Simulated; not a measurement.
# The self-interstitial Al_i (6-fold void) in AlH3 (Fd-3m) at charge +2

Aim: the structure, spin and electronic states of Al_i (6-fold void) in AlH3 (Fd-3m) with charge +2. The model is a cell of 64 host atoms with 1 Al put in.

Method: plane-wave PAW DFT, PBEsol and r2SCAN; relaxation and single points of a defect supercell at fixed charge in a uniform background.

## (1) Starting point

The cell holds 65 atoms: 17 Al and 48 H. Its edges and angles: a = 9.021 Å, b = 9.021 Å, c = 9.021 Å, α = 90.0°, β = 90.0°, γ = 90.0°. It derives from AlH3 (space group Fd-3m). Nearest the centre at fractional (0.250, 0.250, 0.250): Al65 at 0.00 Å, H50 at 2.74 Å, H63 at 2.74 Å, H54 at 2.74 Å, H41 at 2.74 Å, H45 at 2.74 Å, H59 at 2.74 Å, H25 at 3.23 Å. The cell carries charge +2.

Screening for the image-charge correction: ε∞ = 3.61, ε0 = 7.73, from a response run on this crystal (DFPT, PBEsol) at that run's own cell.

The cell's shortest repeat is 9.0 Å.

Spin is on, and the cell's moment is fixed at 1 μB.

## (2) Relaxing the atoms, PBEsol

Each atom starts 0.05 Å or so off its site in a random direction: a symmetric start keeps its symmetry, and would miss off-centre moves and Jahn–Teller distortions. Forces are taken at one point at (¼, ¼, ¼). The cell holds 2 electrons fewer than the neutral one, with a uniform background that keeps it neutral on the whole. The electron count is odd, so at least one spin is unpaired; this run locks the moment at 1 μB.

Input file qp2_M1.relax/input.yaml:

```yaml
crystal:
  lattice:
    - [9.02102757, 0.0, 0.0]
    - [0.0, 9.02102757, 0.0]
    - [0.0, 0.0, 9.02102757]
  atoms:
    - { symbol: Al, position: [0.125, 0.375, 0.875] }
    - { symbol: Al, position: [0.125, 0.875, 0.375] }
    - { symbol: Al, position: [0.625, 0.375, 0.375] }
    - { symbol: Al, position: [0.625, 0.875, 0.875] }
    - { symbol: Al, position: [0.375, 0.125, 0.875] }
    - { symbol: Al, position: [0.375, 0.625, 0.375] }
    - { symbol: Al, position: [0.875, 0.125, 0.375] }
    - { symbol: Al, position: [0.875, 0.625, 0.875] }
    - { symbol: Al, position: [0.375, 0.375, 0.625] }
    - { symbol: Al, position: [0.375, 0.875, 0.125] }
    - { symbol: Al, position: [0.875, 0.375, 0.125] }
    - { symbol: Al, position: [0.875, 0.875, 0.625] }
    - { symbol: Al, position: [0.125, 0.125, 0.625] }
    - { symbol: Al, position: [0.125, 0.625, 0.125] }
    - { symbol: Al, position: [0.625, 0.125, 0.125] }
    - { symbol: Al, position: [0.625, 0.625, 0.625] }
    - { symbol: H, position: [0.0, 0.0, 0.30329928] }
    - { symbol: H, position: [0.0, 0.5, 0.80329928] }
    - { symbol: H, position: [0.5, 0.0, 0.80329928] }
    - { symbol: H, position: [0.5, 0.5, 0.30329928] }
    - { symbol: H, position: [0.0, 0.0, 0.69670072] }
    - { symbol: H, position: [0.0, 0.5, 0.19670072] }
    - { symbol: H, position: [0.5, 0.0, 0.19670072] }
    - { symbol: H, position: [0.5, 0.5, 0.69670072] }
    - { symbol: H, position: [0.0, 0.30329928, 0.0] }
    - { symbol: H, position: [0.0, 0.80329928, 0.5] }
    - { symbol: H, position: [0.5, 0.30329928, 0.5] }
    - { symbol: H, position: [0.5, 0.80329928, 0.0] }
    - { symbol: H, position: [0.0, 0.19670072, 0.5] }
    - { symbol: H, position: [0.0, 0.69670072, 0.0] }
    - { symbol: H, position: [0.5, 0.19670072, 0.0] }
    - { symbol: H, position: [0.5, 0.69670072, 0.5] }
    - { symbol: H, position: [0.30329928, 0.0, 0.0] }
    - { symbol: H, position: [0.30329928, 0.5, 0.5] }
    - { symbol: H, position: [0.80329928, 0.0, 0.5] }
    - { symbol: H, position: [0.80329928, 0.5, 0.0] }
    - { symbol: H, position: [0.19670072, 0.0, 0.5] }
    - { symbol: H, position: [0.19670072, 0.5, 0.0] }
    - { symbol: H, position: [0.69670072, 0.0, 0.0] }
    - { symbol: H, position: [0.69670072, 0.5, 0.5] }
    - { symbol: H, position: [0.25, 0.25, 0.94670072] }
    - { symbol: H, position: [0.25, 0.75, 0.44670072] }
    - { symbol: H, position: [0.75, 0.25, 0.44670072] }
    - { symbol: H, position: [0.75, 0.75, 0.94670072] }
    - { symbol: H, position: [0.25, 0.25, 0.55329928] }
    - { symbol: H, position: [0.25, 0.75, 0.05329928] }
    - { symbol: H, position: [0.75, 0.25, 0.05329928] }
    - { symbol: H, position: [0.75, 0.75, 0.55329928] }
    - { symbol: H, position: [0.25, 0.44670072, 0.75] }
    - { symbol: H, position: [0.25, 0.94670072, 0.25] }
    - { symbol: H, position: [0.75, 0.44670072, 0.25] }
    - { symbol: H, position: [0.75, 0.94670072, 0.75] }
    - { symbol: H, position: [0.25, 0.05329928, 0.75] }
    - { symbol: H, position: [0.25, 0.55329928, 0.25] }
    - { symbol: H, position: [0.75, 0.05329928, 0.25] }
    - { symbol: H, position: [0.75, 0.55329928, 0.75] }
    - { symbol: H, position: [0.44670072, 0.25, 0.75] }
    - { symbol: H, position: [0.44670072, 0.75, 0.25] }
    - { symbol: H, position: [0.94670072, 0.25, 0.25] }
    - { symbol: H, position: [0.94670072, 0.75, 0.75] }
    - { symbol: H, position: [0.05329928, 0.25, 0.75] }
    - { symbol: H, position: [0.05329928, 0.75, 0.25] }
    - { symbol: H, position: [0.55329928, 0.25, 0.25] }
    - { symbol: H, position: [0.55329928, 0.75, 0.75] }
    - { symbol: Al, position: [0.25, 0.25, 0.25] }
  host:
    repeats: [1, 1, 1]
    atoms:
      - { symbol: Al, position: [0.125, 0.375, 0.875] }
      - { symbol: Al, position: [0.125, 0.875, 0.375] }
      # ... 62 more atoms of the perfect host
total_charge: 2
basis:
  ecutwfc: 420
  xc_grid: 2
hamiltonian:
  xc: pbesol
kpoints:
  mp_grid: { grid: [1, 1, 1], shift: [0.25, 0.25, 0.25] }
magnetization:
  spin_polarized: true
  initial_magnetization: 1
  spin_locking: { lock_magnetization: hard }
scf:
  occupations: { method: fixed }
  max_iter: 80
output:
  forces: true
  charged_corrections:
    epsilon: 3.61
    static_epsilon: 7.73
    defect_position: [0.25, 0.25, 0.25]
relax:
  f_tol: 0.02
  max_steps: 80
  random_displacement: { amplitude: 0.05, seed: 71 }
checkpoint:
  write: "../qp2_M1.relax.run"
  compress: false
  write_wavefunctions: true
  write_every: 100000
```

Run with:

```
$ dft run input.yaml --threads 4 --pin off --max-ram 7536MiB --backend cpu --events-out ev --progress --plain --runs-dir out
```

Numbers of over 12 decimals in the logs are rounded to 6 here.

Log:

```text
[... repeated set-up lines and file paths are left out, and long positions are rounded to six places ...]
Engine: dft, aarch64-unknown-linux-gnu
Pseudopotentials: kind: paw
Pseudopotential: Al, paw, valence charge 3, recommended cutoff 420 eV (normal), Al.paw
Pseudopotential: H, paw, valence charge 1, recommended cutoff 420 eV (normal), H.paw
Functional definition: PBEsol
  exchange = pbesol_x
  correlation = pbesol_c
Crystal: 65 atoms, lattice volume = 734.122 Å³
Basis set: ecut = 420 eV, 14363 PW (Γ), exchange–correlation on 128×128×128 points (8 copies of the dense FFT grid, shifted against one another)
Bands: 114, of which v1, the nominal top of the filled ones, is band 49 counted from 1 (48 counted from 0)
Symmetry: 1 space group operations
k-points: 1
Non-local potential: Al, projectors of the file, l = 0: 2, l = 1: 2, l = 2: 1
Non-local potential: H, projectors of the file, l = 0: 2, l = 1: 1
PAW form: soft (Blöchl's): semilocal exchange-correlation on the pseudo side does not see the compensation charge
PAW frozen core: Al, regenerated for the run's functional, and the local potential with it (the file was generated under x = pbe(κ = 0.804, μ = 0.219515), c = pbe(β = 0.066725))
PAW one-centre angular grid: Al, 110 points (default); XC on 64 Gauss nodes
PAW one-centre angular grid: H, 110 points (default); XC on 64 Gauss nodes
Starting moments: Σ|m| = 1 μB on 65 of 65 sites
Initial wavefunctions: pseudopotential atomic-orbital guess
Functional: x = pbesol(κ = 0.804, μ = 0.123457), c = pbesol(β = 0.046)
SCF iter   1: F=—  HF=-9681.490960 eV  |F-HF|=—  |Δ(HF+E_count)|=         —  Δρ=4.00e-2 (↑3.82e-2 ↓4.00e-2)  dr2=4.46e1  dr2_m=5.97e-2  M=1.000 μB ∫|m|=1.019 μB  β_m=0.30  ethr=3.10e-3  ⟨swp⟩=5.0  Hψ=778  notcnv=0  defer=124
preconditioner: auto → Resta (q_TF=auto, 1.947 Å⁻¹)  ε∞=2.4  [insulator: Δε(μ)=1.418 eV  Ē_g=11.268 eV  n_scr=80 (ndim 8)  ℏωp=13.5 eV  f_vac=0.009  ε∞_Penn≈2.4]
spin=Collinear: Resta preconditioning applied to the charge; magnetization (m = ρ↑ − ρ↓) channel mixes plain (no charge-response kernel on spin).
SCF iter   2: F=—  HF=-9672.885774 eV  |F-HF|=—  |Δ(HF+E_count)|=    8.61e0  Δρ=2.61e-2 (↑2.56e-2 ↓2.61e-2)  dr2=1.99e1  dr2_m=1.84e-2  M=1.000 μB ∫|m|=1.010 μB  β_m=0.60  ethr=3.10e-3  ⟨swp⟩=4.0  Hψ=352  notcnv=0  defer=124
SCF iter   3: F=—  HF=-9666.894881 eV  |F-HF|=—  |Δ(HF+E_count)|=    5.99e0  Δρ=5.30e-3 (↑2.09e-3 ↓5.30e-3)  dr2=1.32e0  dr2_m=3.87e-2  M=1.000 μB ∫|m|=1.015 μB  β_m=0.80  ethr=3.10e-3  ⟨swp⟩=3.5  Hψ=413  notcnv=0  defer=124
SCF iter   4: F=—  HF=-9666.789032 eV  |F-HF|=—  |Δ(HF+E_count)|=   1.06e-1  Δρ=4.01e-3 (↑1.69e-3 ↓4.01e-3)  dr2=4.72e-1  dr2_m=1.81e-2  M=1.000 μB ∫|m|=1.036 μB  β_m=0.73  ethr=1.37e-3  ⟨swp⟩=3.0  Hψ=184  notcnv=0  defer=124
SCF iter   5: F=—  HF=-9666.758325 eV  |F-HF|=—  |Δ(HF+E_count)|=   3.07e-2  Δρ=2.65e-3 (↑7.28e-4 ↓2.65e-3)  dr2=1.21e-1  dr2_m=8.66e-3  M=1.000 μB ∫|m|=1.040 μB  β_m=0.66  ethr=4.86e-4  ⟨swp⟩=2.0  Hψ=254  notcnv=0  defer=120
SCF iter   6: F=—  HF=-9666.753783 eV  |F-HF|=—  |Δ(HF+E_count)|=   4.54e-3  Δρ=2.08e-3 (↑3.75e-4 ↓2.08e-3)  dr2=6.23e-2  dr2_m=6.07e-3  M=1.000 μB ∫|m|=1.043 μB  β_m=0.57  ethr=1.25e-4  ⟨swp⟩=2.5  Hψ=163  notcnv=0  defer=127
SCF iter   7: F=—  HF=-9666.753969 eV  |F-HF|=—  |Δ(HF+E_count)|=   1.86e-4  Δρ=3.67e-4 (↑1.78e-4 ↓3.67e-4)  dr2=4.68e-3  dr2_m=1.93e-4  M=1.000 μB ∫|m|=1.045 μB  β_m=0.65  ethr=6.43e-5  ⟨swp⟩=2.0  Hψ=113  notcnv=0  defer=126
SCF iter   8: F=—  HF=-9666.757979 eV  |F-HF|=—  |Δ(HF+E_count)|=   4.01e-3  Δρ=5.60e-4 (↑8.87e-5 ↓5.60e-4)  dr2=4.21e-3  dr2_m=4.62e-4  M=1.000 μB ∫|m|=1.049 μB  β_m=0.53  ethr=4.83e-6  ⟨swp⟩=3.0  Hψ=322  notcnv=0  defer=127
SCF iter   9: F=—  HF=-9666.758287 eV  |F-HF|=—  |Δ(HF+E_count)|=   3.08e-4  Δρ=2.30e-4 (↑6.14e-5 ↓2.30e-4)  dr2=7.36e-4  dr2_m=7.41e-5  M=1.000 μB ∫|m|=1.050 μB  β_m=0.49  ethr=4.34e-6  ⟨swp⟩=1.5  Hψ=144  notcnv=0  defer=127
SCF iter  10: F=—  HF=-9666.758485 eV  |F-HF|=—  |Δ(HF+E_count)|=   1.98e-4  Δρ=5.10e-5 (↑2.73e-5 ↓5.10e-5)  dr2=5.11e-5  dr2_m=4.15e-6  M=1.000 μB ∫|m|=1.050 μB  β_m=0.60  ethr=7.59e-7  ⟨swp⟩=1.0  Hψ=110  notcnv=0  defer=127
SCF iter  11: F=—  HF=-9666.758559 eV  |F-HF|=—  |Δ(HF+E_count)|=   7.37e-5  Δρ=1.33e-5 (↑8.10e-6 ↓1.33e-5)  dr2=3.57e-6  dr2_m=3.29e-7  M=1.000 μB ∫|m|=1.051 μB  β_m=0.68  ethr=1.03e-8  ⟨swp⟩=3.0  Hψ=526  notcnv=0
SCF iter  12: F=—  HF=-9666.758566 eV  |F-HF|=—  |Δ(HF+E_count)|=   7.18e-6  Δρ=3.05e-6 (↑2.23e-6 ↓3.05e-6)  dr2=2.12e-7  dr2_m=1.81e-8  M=1.000 μB ∫|m|=1.051 μB  β_m=0.73  ethr=3.68e-9  ⟨swp⟩=3.0  Hψ=429  notcnv=0
SCF iter  13: F=-9666.758567 eV  HF=-9666.758567 eV  |F-HF|=2.83e-8  |Δ(HF+E_count)|=   5.92e-7  Δρ=1.45e-6 (↑6.09e-7 ↓1.45e-6)  dr2=3.80e-8  dr2_m=4.03e-9  M=1.000 μB ∫|m|=1.051 μB  ethr=2.19e-10  ⟨swp⟩=2.0  Hψ=333  notcnv=0
SCF 1 converged in 13 iterations: F = -9666.758567 eV  dr2 = 3.80e-8
  greatest PAW one-centre occupation: 0.630 electrons in one spin orbital (limit 2), on the Al atom at site 64 (counted from 0), in its partial waves of l = 0
relax step   1: F+E_penalty+E_count = -9666.75856669 eV  Δ(F+E_penalty+E_count) = +0.000e0 eV  max|allowed force component| = 9.048e-1 eV/Å  Δτ_max = 0.0000 Å  (13 SCF iters, dr2 threshold 1.00e-5 eV, accepted)
[... the SCF cycles and remarks between the steps are left out from here to the last step ...]
relax step   2: F+E_penalty+E_count = -9667.29314171 eV  Δ(F+E_penalty+E_count) = -5.346e-1 eV  max|allowed force component| = 3.220e-1 eV/Å  Δτ_max = 0.1050 Å  (7 SCF iters, dr2 threshold 5.12e-5 eV, accepted)
relax step   3: F+E_penalty+E_count = -9667.38046444 eV  Δ(F+E_penalty+E_count) = -8.732e-2 eV  max|allowed force component| = 1.989e-1 eV/Å  Δτ_max = 0.2000 Å  (7 SCF iters, dr2 threshold 6.48e-6 eV, accepted)
relax step   4: F+E_penalty+E_count = -9667.43252183 eV  Δ(F+E_penalty+E_count) = -5.206e-2 eV  max|allowed force component| = 1.484e-1 eV/Å  Δτ_max = 0.1953 Å  (7 SCF iters, dr2 threshold 5.01e-6 eV, accepted)
relax step   5: F+E_penalty+E_count = -9667.49308186 eV  Δ(F+E_penalty+E_count) = -6.056e-2 eV  max|allowed force component| = 1.929e-1 eV/Å  Δτ_max = 0.1954 Å  (7 SCF iters, dr2 threshold 8.40e-6 eV, accepted)
relax step   6: F+E_penalty+E_count = -9667.58967225 eV  Δ(F+E_penalty+E_count) = -9.659e-2 eV  max|allowed force component| = 3.448e-1 eV/Å  Δτ_max = 0.1952 Å  (9 SCF iters, dr2 threshold 2.07e-5 eV, accepted)
relax step   7: F+E_penalty+E_count = -9667.83974691 eV  Δ(F+E_penalty+E_count) = -2.501e-1 eV  max|allowed force component| = 6.228e-1 eV/Å  Δτ_max = 0.1952 Å  (7 SCF iters, dr2 threshold 1.00e-4 eV, accepted)
relax step   8: F+E_penalty+E_count = -9668.20853476 eV  Δ(F+E_penalty+E_count) = -3.688e-1 eV  max|allowed force component| = 5.523e-1 eV/Å  Δτ_max = 0.1950 Å  (6 SCF iters, dr2 threshold 1.00e-4 eV, accepted)
relax step   9: F+E_penalty+E_count = -9668.46940317 eV  Δ(F+E_penalty+E_count) = -2.609e-1 eV  max|allowed force component| = 5.388e-1 eV/Å  Δτ_max = 0.1962 Å  (6 SCF iters, dr2 threshold 1.00e-4 eV, accepted)
relax step  10: F+E_penalty+E_count = -9668.62659245 eV  Δ(F+E_penalty+E_count) = -1.572e-1 eV  max|allowed force component| = 2.391e-1 eV/Å  Δτ_max = 0.1950 Å  (6 SCF iters, dr2 threshold 1.00e-4 eV, accepted)
relax step  11: F+E_penalty+E_count = -9668.67119138 eV  Δ(F+E_penalty+E_count) = -4.460e-2 eV  max|allowed force component| = 2.124e-1 eV/Å  Δτ_max = 0.2000 Å  (6 SCF iters, dr2 threshold 1.12e-5 eV, accepted)
relax step  12: F+E_penalty+E_count = -9668.69322098 eV  Δ(F+E_penalty+E_count) = -2.203e-2 eV  max|allowed force component| = 2.148e-1 eV/Å  Δτ_max = 0.0970 Å  (6 SCF iters, dr2 threshold 8.88e-6 eV, accepted)
relax step  13: F+E_penalty+E_count = -9668.71850844 eV  Δ(F+E_penalty+E_count) = -2.529e-2 eV  max|allowed force component| = 5.310e-2 eV/Å  Δτ_max = 0.0836 Å  (5 SCF iters, dr2 threshold 3.64e-5 eV, accepted)
relax step  14: F+E_penalty+E_count = -9668.72282339 eV  Δ(F+E_penalty+E_count) = -4.315e-3 eV  max|allowed force component| = 2.759e-2 eV/Å  Δτ_max = 0.0339 Å  (7 SCF iters, accepted)
relax step  15: F+E_penalty+E_count = -9668.72359257 eV  Δ(F+E_penalty+E_count) = -7.692e-4 eV  max|allowed force component| = 3.702e-3 eV/Å  Δτ_max = 0.0275 Å  (7 SCF iters, accepted)
SCF iter   1: F=—  HF=-9668.724535 eV  |F-HF|=—  |Δ(HF+E_count)|=         —  Δρ=4.88e-4 (↑4.58e-4 ↓4.88e-4)  dr2=4.39e-3  dr2_m=2.69e-5  M=1.000 μB ∫|m|=1.033 μB  β_m=0.30  ethr=4.67e-5  ⟨swp⟩=5.0  Hψ=481  notcnv=0  defer=126
SCF iter   2: F=—  HF=-9668.724024 eV  |F-HF|=—  |Δ(HF+E_count)|=   5.10e-4  Δρ=3.46e-4 (↑3.24e-4 ↓3.46e-4)  dr2=2.18e-3  dr2_m=1.40e-5  M=1.000 μB ∫|m|=1.033 μB  β_m=0.65  ethr=4.52e-6  ⟨swp⟩=1.0  Hψ=244  notcnv=0  defer=123
SCF iter   3: F=—  HF=-9668.723559 eV  |F-HF|=—  |Δ(HF+E_count)|=   4.65e-4  Δρ=1.20e-5 (↑1.09e-5 ↓1.20e-5)  dr2=3.84e-6  dr2_m=1.71e-7  M=1.000 μB ∫|m|=1.033 μB  β_m=0.68  ethr=2.25e-6  ⟨swp⟩=2.0  Hψ=157  notcnv=0  defer=119
SCF iter   4: F=—  HF=-9668.723751 eV  |F-HF|=—  |Δ(HF+E_count)|=   1.92e-4  Δρ=5.88e-6 (↑5.88e-6 ↓4.73e-6)  dr2=6.13e-7  dr2_m=5.46e-8  M=1.000 μB ∫|m|=1.033 μB  β_m=0.84  ethr=3.96e-9  ⟨swp⟩=3.0  Hψ=209  notcnv=0  defer=116
iter 5 did not close the SCF: its close was put off for a magnetic moment that had not settled (scf_convergence_deferred on its scf_iter line)
SCF iter   5: F=-9668.723752 eV  HF=-9668.723752 eV  |F-HF|=1.89e-8  |Δ(HF+E_count)|=   6.68e-7  Δρ=1.20e-6 (↑1.20e-6 ↓1.06e-6)  dr2=4.17e-8  dr2_m=1.91e-9  M=1.000 μB ∫|m|=1.033 μB  β_m=0.83  ethr=1.03e-10  ⟨swp⟩=4.5  Hψ=528  notcnv=0
SCF iter   6: F=-9668.723752 eV  HF=-9668.723752 eV  |F-HF|=4.76e-9  |Δ(HF+E_count)|=   2.60e-8  Δρ=3.33e-7 (↑3.33e-7 ↓2.89e-7)  dr2=3.37e-9  dr2_m=1.81e-10  M=1.000 μB ∫|m|=1.033 μB  ethr=4.30e-11  ⟨swp⟩=1.5  Hψ=446  notcnv=0
SCF 16 converged in 6 iterations: F = -9668.723752 eV  dr2 = 3.37e-9
relax step  16: F+E_penalty+E_count = -9668.72375170 eV  Δ(F+E_penalty+E_count) = -1.591e-4 eV  max|allowed force component| = 4.041e-3 eV/Å  Δτ_max = 0.0232 Å  (6 SCF iters, accepted)
NSCF: frozen V_eff on 1 k-points
the band table was solved once a step of the walk had ended and its energy, with any forces and stress, was formed, with the checks that follow a solve (1749 applications of the Hamiltonian). They found nothing against the state; [...]
SCF converged after 6 iterations
Stability checked in part: among states of this total moment the steps that led to this state did not find it unstable. No probe was made; neither looks for a lower state of another moment (fixed_total_moment; see scf.lower_state_search)
Magnetization: 1.0000 μB (49.0000 up, 48.0000 down)
Absolute magnetization: 1.0347 μB (∫|ρ↑−ρ↓|, with the PAW one-centre terms)
Spin contamination: 0.0027 ħ² per cell (⟨S²⟩ above its minimum at these occupations)
Per-site moments (μB) at R_I (Å): [(0.000608128, 0.701834), (0.000611046, 0.701740), (0.00322838, 0.684587), [... 62 left out ...]
Free energy (F): -9668.723752 eV
Harris-Foulkes:  -9668.723752 eV  (|F-HF|=4.76e-9)
Internal energy: -9668.723752 eV  (E = F + TS)
E sigma→0 (E₀):  -9668.723752 eV
Fermi energy:    0.413078 (↑ 0.413078, ↓ -0.420836) eV
--- Per-component energies (eV) ---
  E_band       = -375.942460
  E_kinetic    = 1049.417510
  E_local      = -1567.686414  (includes V_loc(G=0)·N_el)
  E_nonlocal   = 234.195819
  E_hartree    = 513.574446
  E_xc         = -1078.865801
  E_vxc        = -1028.795237  (∫ρ·V_xc dr)
  E_paw        = -7752.572853  (= ΣΔE_a)
  E_vpaw       = -90.163785  (= ΣTr[D̂ρ^β])
  E_aug_tail   = -0.059252  (compensation charges beyond the density's cutoff)
  E_ewald      = -1067.052569
  E_core_change = 0.325363  (= ΣΔE_core)
  E_smearing   = -0.000000  (= −TS)
  E_closure    = -0.000000  (closes the sum)
  E_deformation_potential = 15.586437  (in the stress; not in F)
  Σ components = -9668.723752   (vs F -9668.723752, Δ=0.00e0)
--- Forces (eV/Å), atoms counted from 1 ---
  atom   1  Al     0.00152816     0.00010101     0.00077398
  atom   2  Al     0.00081634     0.00030839    -0.00010238
  [... 28 atoms left out ...]
  atom  31  H     -0.00066417    -0.00037232    -0.00148474
  [... 5 atoms left out ...]
  atom  37  H     -0.00051409    -0.00066984    -0.00148798
  atom  38  H     -0.00077294    -0.00144191    -0.00077837
  [... 2 atoms left out ...]
  atom  41  H     -0.00036728     0.00132793    -0.00111925
  [... 3 atoms left out ...]
  atom  45  H      0.00009258    -0.00198537     0.00156207
  [... 4 atoms left out ...]
  atom  50  H     -0.00018103    -0.00086415     0.00008009
  [... 3 atoms left out ...]
  atom  54  H     -0.00297918     0.00184242    -0.00323947
  [... 4 atoms left out ...]
  atom  59  H     -0.00107474     0.00165157    -0.00066437
  [... 3 atoms left out ...]
  atom  63  H      0.00142543    -0.00114826     0.00041633
  [... 1 atom left out ...]
  atom  65  Al    -0.00054625    -0.00404255     0.00012081
  max |Σ_I F_I| component: 7.79e-5 eV/Å
--- Charged-cell corrections in eV (Makov–Payne, q = +2.000 e, ε = 7.730) ---
  F (periodic)     = -9668.723752  (uncorrected; the corrections below are reported, never added to it)
  E_corr1          = +1.171794  (monopole, q²α_M/2εL)
  F Makov-Payne    = -9667.551958  (F + E_corr1; no measured alignment; for a localised charge, not one spread in a band: unchecked)
  no potential alignment in this run, which stands beside a crystal: run the host's input off dft write-host-input, and read the two finished runs by dft place-levels (neither reads a slab, a wire or a sheet, whose cell leaves a vacuum)
--- Band table (eV) ---
  k-point 0 ↑: bands = ["-9.4579", "-8.3880", "-8.1756", "-8.1753", [... 106 left out ...] "9.7749", "9.9729", "9.9744", "10.0938"]
  k-point 0 ↓: bands = ["-9.3804", "-8.3749", "-8.1468", "-8.1465", [... 106 left out ...] "9.7832", "9.9909", "9.9924", "10.1625"]
--- Relaxed structure (16 steps of the walk, 16 accepted, 0 SCFs on fresh bases) ---
  F+E_penalty+E_count = -9668.72375170 eV   max|allowed force component| = 4.041e-3 eV/Å
  atoms:
    - { symbol: Al, position: [0.117106, 0.371115, 0.873121] }
    - { symbol: Al, position: [0.117188, 0.873334, 0.370940] }
    [... 28 atoms left out ...]
    - { symbol: H, position: [0.490151, 0.195756, 0.001552] }
    [... 5 atoms left out ...]
    - { symbol: H, position: [0.195942, 0.001451, 0.490021] }
    - { symbol: H, position: [0.195836, 0.490128, 0.001334] }
    [... 2 atoms left out ...]
    - { symbol: H, position: [0.248594, 0.248569, 0.934969] }
    [... 3 atoms left out ...]
    - { symbol: H, position: [0.256272, 0.256195, 0.537365] }
    [... 4 atoms left out ...]
    - { symbol: H, position: [0.248833, 0.934990, 0.248511] }
    [... 3 atoms left out ...]
    - { symbol: H, position: [0.256317, 0.537313, 0.256031] }
    [... 4 atoms left out ...]
    - { symbol: H, position: [0.935284, 0.248582, 0.248284] }
    [... 3 atoms left out ...]
    - { symbol: H, position: [0.537691, 0.256163, 0.255959] }
    [... 1 atom left out ...]
    - { symbol: Al, position: [0.352247, 0.352295, 0.351956] }
```

Wall time 97 s (4 threads of Arm Neoverse V1, shared host); peak memory 1.2 GiB; 6.3 min of CPU time.

(Continued in part 2 of 3.)

[Logs are printed without paths, hosts, clocks, repeated set-up lines and the standing remarks that a program may print on its own settings, such as how far it seeks lower states.]

[Hosts, paths, dates, database ids (printed as entryN), source tags and the programs' standing remarks are cut or masked in the printed files.]

[A defect's name tells the site on which it was built; relaxed atoms can leave that site.]

[For some hosts the program warned that the k-mesh of the response run may be too coarse for force constants and the static dielectric constant; such warnings are not shown here.]
